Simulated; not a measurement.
# Magnetic state of CrCuO2 from several starts, part 2 of 2

Does CrCuO2 prefer parallel or opposed moments?

Plane-wave spin-polarised DFT; first run at PBE with U = 3.5 eV on Cr d and U = 6 eV on Cu d; each input names its own settings.

So far, largest site moment (μB): step 2 (order 1, typed as ferro ++) 2.48; step 3 (run 2 (antiferro q=(0,0,1/2) +−+−)) 2.45.

In doubt: warnings of the run leave room for a lower electronic state (steps 4, 5), so energies may not be the lowest and differences between runs may mislead.

## 4. Order 3, typed as antiferro q=(0,1/2,1/2) +−+−

Level of this step: PBE with U = 3.5 eV on Cr d and U = 6 eV on Cu d; plane-wave spin-polarised DFT, collinear, default PAW files, self-consistent single point.

A self-consistent run from these starting moments shows which magnetic state they lead to.

This order needs a doubled cell of 8 atoms.

This run holds the same structure in another cell (b 5.953 → 11.906 Å, c 11.906 → 11.529 Å, α 28.9 → 14.5°, β 28.9 → 25.3°).

input.yaml reads:

```yaml
crystal:
  lattice:
    - [1.4867, 0.8583466452, 5.7]
    - [-2.9734, 1.7166932904, 11.4]
    - [-1.4867, -0.8583466452, 11.4]
  atoms:
    - { symbol: Cr, position: [0.5, 0.0, 0.5], spin: 3.0 }
    - { symbol: Cr, position: [0.5, 0.5, 0.5], spin: -3.0 }
    - { symbol: Cu, position: [0.0, 0.0, 0.0], spin: 1.0 }
    - { symbol: Cu, position: [0.0, 0.5, 0.0], spin: -1.0 }
    - { symbol: O, position: [0.10792, 0.0, 0.10792] }
    - { symbol: O, position: [0.10792, 0.5, 0.10792] }
    - { symbol: O, position: [0.89208, 0.0, 0.89208] }
    - { symbol: O, position: [0.89208, 0.5, 0.89208] }
magnetization:
  spin_polarized: true
kpoints:
  mp_grid: { grid: [10, 5, 10] }
hamiltonian:
  xc: pbe
  hubbard:
    sites:
      - { species: Cr, l: d, u_eff: 3.5 }
      - { species: Cu, l: d, u_eff: 6.0 }
scf:
  occupations: { method: fermi_dirac, width: 0.1 }
checkpoint:
  write: ground.run
  compress: false
  write_wavefunctions: false
  write_every: 100000
```

The run is started by

```bash
dft run input.yaml --threads 2 --pin off --max-ram 5120MiB --backend cpu --events-out ev --progress --plain --runs-dir out
```

Numbers of over 12 decimals in the logs are rounded to 6 here.

The program printed:

```text
[...]
Crystal: 8 atoms, lattice volume = 87.286 Å³
Basis set: ecut = 420 eV, 1667 PW (Γ), FFT grids on a1, a2−a3, −2a1+a3
Bands: 59, of which v1, the nominal top of the filled ones, is band 45 counted from 1 (44 counted from 0)
Symmetry: 4 space group operations
[...]
k-points: 156 of 500
[...]
Starting moments: Σ|m| = 8 μB on 4 of 8 sites
[...]
Per-site moments (μB) at R_I (Å): [(2.448868, 0.820470), (-2.448868, 0.820470), (0.00754477, 0.761241), (-0.00754477, 0.761241), (0.011172, 0.761241), (-0.011172, 0.761241), (0.011172, 0.761241), (-0.011172, 0.761241)]
Free energy (F): -22271.568939 eV
[...]
Internal energy: -22271.568937 eV  (E = F + TS)
E sigma→0 (E₀):  -22271.568938 eV
Entropy (-TS):   -0.000001 eV (-0.000 meV/atom)
Fermi energy:    11.956497 eV
[...]
Occupation matrices written to <dir>
[key lines of the parts left out:]
SCF converged after 17 iterations
Magnetization: 0.0000 μB (45.0000 up, 45.0000 down)
```

It took 32 s on 2 threads of Intel Xeon Platinum 8488C (Sapphire Rapids), shared host; peak memory 1.4 GiB.

Site moment by atom:

```tsv
atom	site moment (μB)
Cr1	2.45
Cr2	-2.45
Cu3	0.01
Cu4	-0.01
O5	0.01
O6	-0.01
O7	0.01
O8	-0.01
```

The run ends antiferromagnetic, with moments up to 2.45 μB; some typed moments fell under 0.15 μB.

## 5. Start 4: antiferro q=(0,1/2,1/2) +−−+

A self-consistent run from these starting moments shows which magnetic state they lead to.

The cell is doubled to 8 atoms to hold this order.

Changes to input.yaml since step 4:

```diff
@@ -8,4 +8,4 @@
     - { symbol: Cr, position: [0.5, 0.5, 0.5], spin: -3.0 }
-    - { symbol: Cu, position: [0.0, 0.0, 0.0], spin: 1.0 }
-    - { symbol: Cu, position: [0.0, 0.5, 0.0], spin: -1.0 }
+    - { symbol: Cu, position: [0.0, 0.0, 0.0], spin: -1.0 }
+    - { symbol: Cu, position: [0.0, 0.5, 0.0], spin: 1.0 }
     - { symbol: O, position: [0.10792, 0.0, 0.10792] }
```

The program printed:

```text
[...]
Crystal: 8 atoms, lattice volume = 87.286 Å³
Basis set: ecut = 420 eV, 1667 PW (Γ), FFT grids on a1, a2−a3, −2a1+a3
Bands: 59, of which v1, the nominal top of the filled ones, is band 45 counted from 1 (44 counted from 0)
Symmetry: 4 space group operations
[...]
k-points: 156 of 500
[...]
Starting moments: Σ|m| = 8 μB on 4 of 8 sites
[...]
Per-site moments (μB) at R_I (Å): [(2.448870, 0.820470), (-2.448870, 0.820470), (0.00753903, 0.761241), (-0.00753903, 0.761241), (0.011171, 0.761241), (-0.011171, 0.761241), (0.011171, 0.761241), (-0.011171, 0.761241)]
Free energy (F): -22271.568939 eV
[...]
Internal energy: -22271.568937 eV  (E = F + TS)
E sigma→0 (E₀):  -22271.568938 eV
Entropy (-TS):   -0.000001 eV (-0.000 meV/atom)
Fermi energy:    11.956489 eV
[...]
Occupation matrices written to <dir>
[key lines of the parts left out:]
SCF converged after 17 iterations
Magnetization: 0.0000 μB (45.0000 up, 45.0000 down)
```

Wall time 31 s (2 threads); peak memory 1.4 GiB.

The run ends antiferromagnetic, with moments up to 2.45 μB; some typed moments fell under 0.15 μB.

## 6. Order 5, typed as antiferro q=(1/2,1/2,1/2) +−+−

This order needs a doubled cell of 8 atoms.

This run holds the same structure in another cell (a 5.953 → 11.906 Å, b 11.906 → 11.529 Å, α 14.5 → 14.8°, β 25.3 → 14.5°, γ 28.9 → 14.5°).

input.yaml, the sections that differ from step 5:

```yaml
crystal:
  lattice:
    - [2.9734, 1.7166932904, 11.4]
    - [0.0, 1.7166932904, 11.4]
    - [1.4867, -0.8583466452, 11.4]
  atoms:
    - { symbol: Cr, position: [0.75, 0.5, 0.5], spin: 3.0 }
    - { symbol: Cr, position: [0.25, 0.5, 0.5], spin: -3.0 }
    - { symbol: Cu, position: [0.0, 0.0, 0.0], spin: 1.0 }
    - { symbol: Cu, position: [0.5, 0.0, 0.0], spin: -1.0 }
    - { symbol: O, position: [0.94604, 0.10792, 0.10792] }
    - { symbol: O, position: [0.44604, 0.10792, 0.10792] }
    - { symbol: O, position: [0.55396, 0.89208, 0.89208] }
    - { symbol: O, position: [0.05396, 0.89208, 0.89208] }
kpoints:
  mp_grid: { grid: [5, 10, 10] }
# magnetization, hamiltonian, scf, checkpoint: as in step 5
```

The program printed:

```text
[...]
Crystal: 8 atoms, lattice volume = 87.286 Å³
Basis set: ecut = 420 eV, 1671 PW (Γ), FFT grids on a1−a3, a2−a3, a3
Bands: 59, of which v1, the nominal top of the filled ones, is band 45 counted from 1 (44 counted from 0)
Symmetry: 6 space group operations
[...]
k-points: 58 of 500 (time reversal used)
[...]
Free energy (F): -22271.570323 eV
[...]
Internal energy: -22271.570321 eV  (E = F + TS)
E sigma→0 (E₀):  -22271.570322 eV
Entropy (-TS):   -0.000002 eV (-0.000 meV/atom)
Fermi energy:    11.940052 eV
[...]
Occupation matrices written to <dir>
[key lines of the parts left out:]
SCF converged after 17 iterations
Magnetization: 0.0000 μB (45.0000 up, 45.0000 down)
```

It took 18 s on 2 threads; peak memory 0.78 GiB.

The run ends antiferromagnetic, with moments up to 2.48 μB; some typed moments fell under 0.15 μB, 0.207 meV an atom below the first run in free energy.

## 7. Order 6, typed as ferri +−

input.yaml, the sections that differ from step 6:

```yaml
crystal:
  lattice:
    - [1.4867, 0.8583466452, 5.7]
    - [-1.4867, 0.8583466452, 5.7]
    - [0.0, -1.7166932904, 5.7]
  atoms:
    - { symbol: Cr, position: [0.5, 0.5, 0.5], spin: 3.0 }
    - { symbol: Cu, position: [0.0, 0.0, 0.0], spin: -1.0 }
    - { symbol: O, position: [0.10792, 0.10792, 0.10792] }
    - { symbol: O, position: [0.89208, 0.89208, 0.89208] }
kpoints:
  mp_grid: { grid: [10, 10, 10] }
# magnetization, hamiltonian, scf, checkpoint: as in step 6
```

The program printed:

```text
[...]
Crystal: 4 atoms, lattice volume = 43.643 Å³
Basis set: ecut = 420 eV, 817 PW (Γ), FFT grids on a1−a3, a2−a3, a3
Bands: 30, of which v1, the nominal top of the filled ones, is band 23 counted from 1 (22 counted from 0)
Symmetry: 12 space group operations
[...]
k-points: 116 of 1000
[...]
Starting moments: Σ|m| = 4 μB on 2 of 4 sites
[...]
Absolute magnetization: 3.1782 μB (∫|ρ↑−ρ↓|, with the PAW one-centre terms)
[...]
Per-site moments (μB) at R_I (Å): [(2.479634, 0.820470), (-0.000765033, 0.761241), (-0.031644, 0.761241), (-0.031644, 0.761241)]
Free energy (F): -11135.784333 eV
[...]
Internal energy: -11135.784331 eV  (E = F + TS)
E sigma→0 (E₀):  -11135.784332 eV
Entropy (-TS):   -0.000002 eV (-0.001 meV/atom)
Fermi energy:    11.923474 eV
[...]
Occupation matrices written to <dir>
[key lines of the parts left out:]
SCF converged after 15 iterations
Magnetization: 3.0000 μB (24.0000 up, 21.0000 down)
```

Elapsed: 9.1 s, on 2 threads; peak memory 0.61 GiB; 17 s of CPU time.

The run ends ferromagnetic, with moments up to 2.48 μB; some typed moments fell under 0.15 μB.

## 8. Energies of the orders

Lowest of the starts tried; no proof of the ground state; magnetic atoms are those with over 0.25 μB in the lowest state with moments; «order kept» is no where a typed moment turned over or fell under 0.15 μB. Ranking, by row:

```tsv
typed order	final state	order kept	energy over the lowest (meV an atom)	energy (meV a magnetic atom)	largest moment (μB)	net moment (μB a cell)	atoms
antiferro q=(1/2,1/2,1/2) +-+-	antiferromagnetic	no	0	0	2.478	0	8
antiferro q=(0,1/2,1/2) +-+-	antiferromagnetic	no	0.173	0.692	2.449	0	8
antiferro q=(0,1/2,1/2) +--+	antiferromagnetic	no	0.173	0.692	2.449	0	8
antiferro q=(0,0,1/2) +-+-	antiferromagnetic	no	0.195	0.779	2.449	0	8
ferri +-	ferromagnetic	no	0.207	0.829	2.48	3	4
ferro ++	ferromagnetic	no	0.207	0.829	2.48	3	4
```

## 9. Results

| Property | Result |
| --- | --- |
| lowest state found | antiferromagnetic (typed antiferro q=(1/2,1/2,1/2) +−+−) |
| largest site moment in that state | 2.48 μB |
| net moment a cell in that state | 0 μB |
| next state | antiferromagnetic, 0.692 meV a magnetic atom higher |

In words: Of the runs that finished, the antiferromagnetic state from the start «antiferro q=(1/2,1/2,1/2) +−+−» lies lowest, with moments up to 2.48 μB, 0.69 meV a magnetic atom below the next, another antiferromagnetic state. The two lowest states lie so close that the mesh, the functional or spin–orbit coupling could swap them.

Caveats: Only the starts of this study were tried, which is no proof of the ground state: further patterns and wavevectors are not in the ranking. The cell is a database entry; whether it is the phase that this substance takes at low temperature was not checked, so the results belong to this structure alone.

[Logs and program files are shortened in this print: banners, set-up blocks, solver, clock and traceback lines can be left out without a mark of their own.]

[Logs are printed without paths, hosts, clocks, repeated set-up lines and the standing remarks that a program may print on its own settings, such as how far it seeks lower states.]

[Hosts, paths, dates, database ids (printed as entryN), source tags and the programs' standing remarks are cut or masked in the printed files.]

[Where a cell is said to come from a database of computed structures, the database is the Materials Project.]
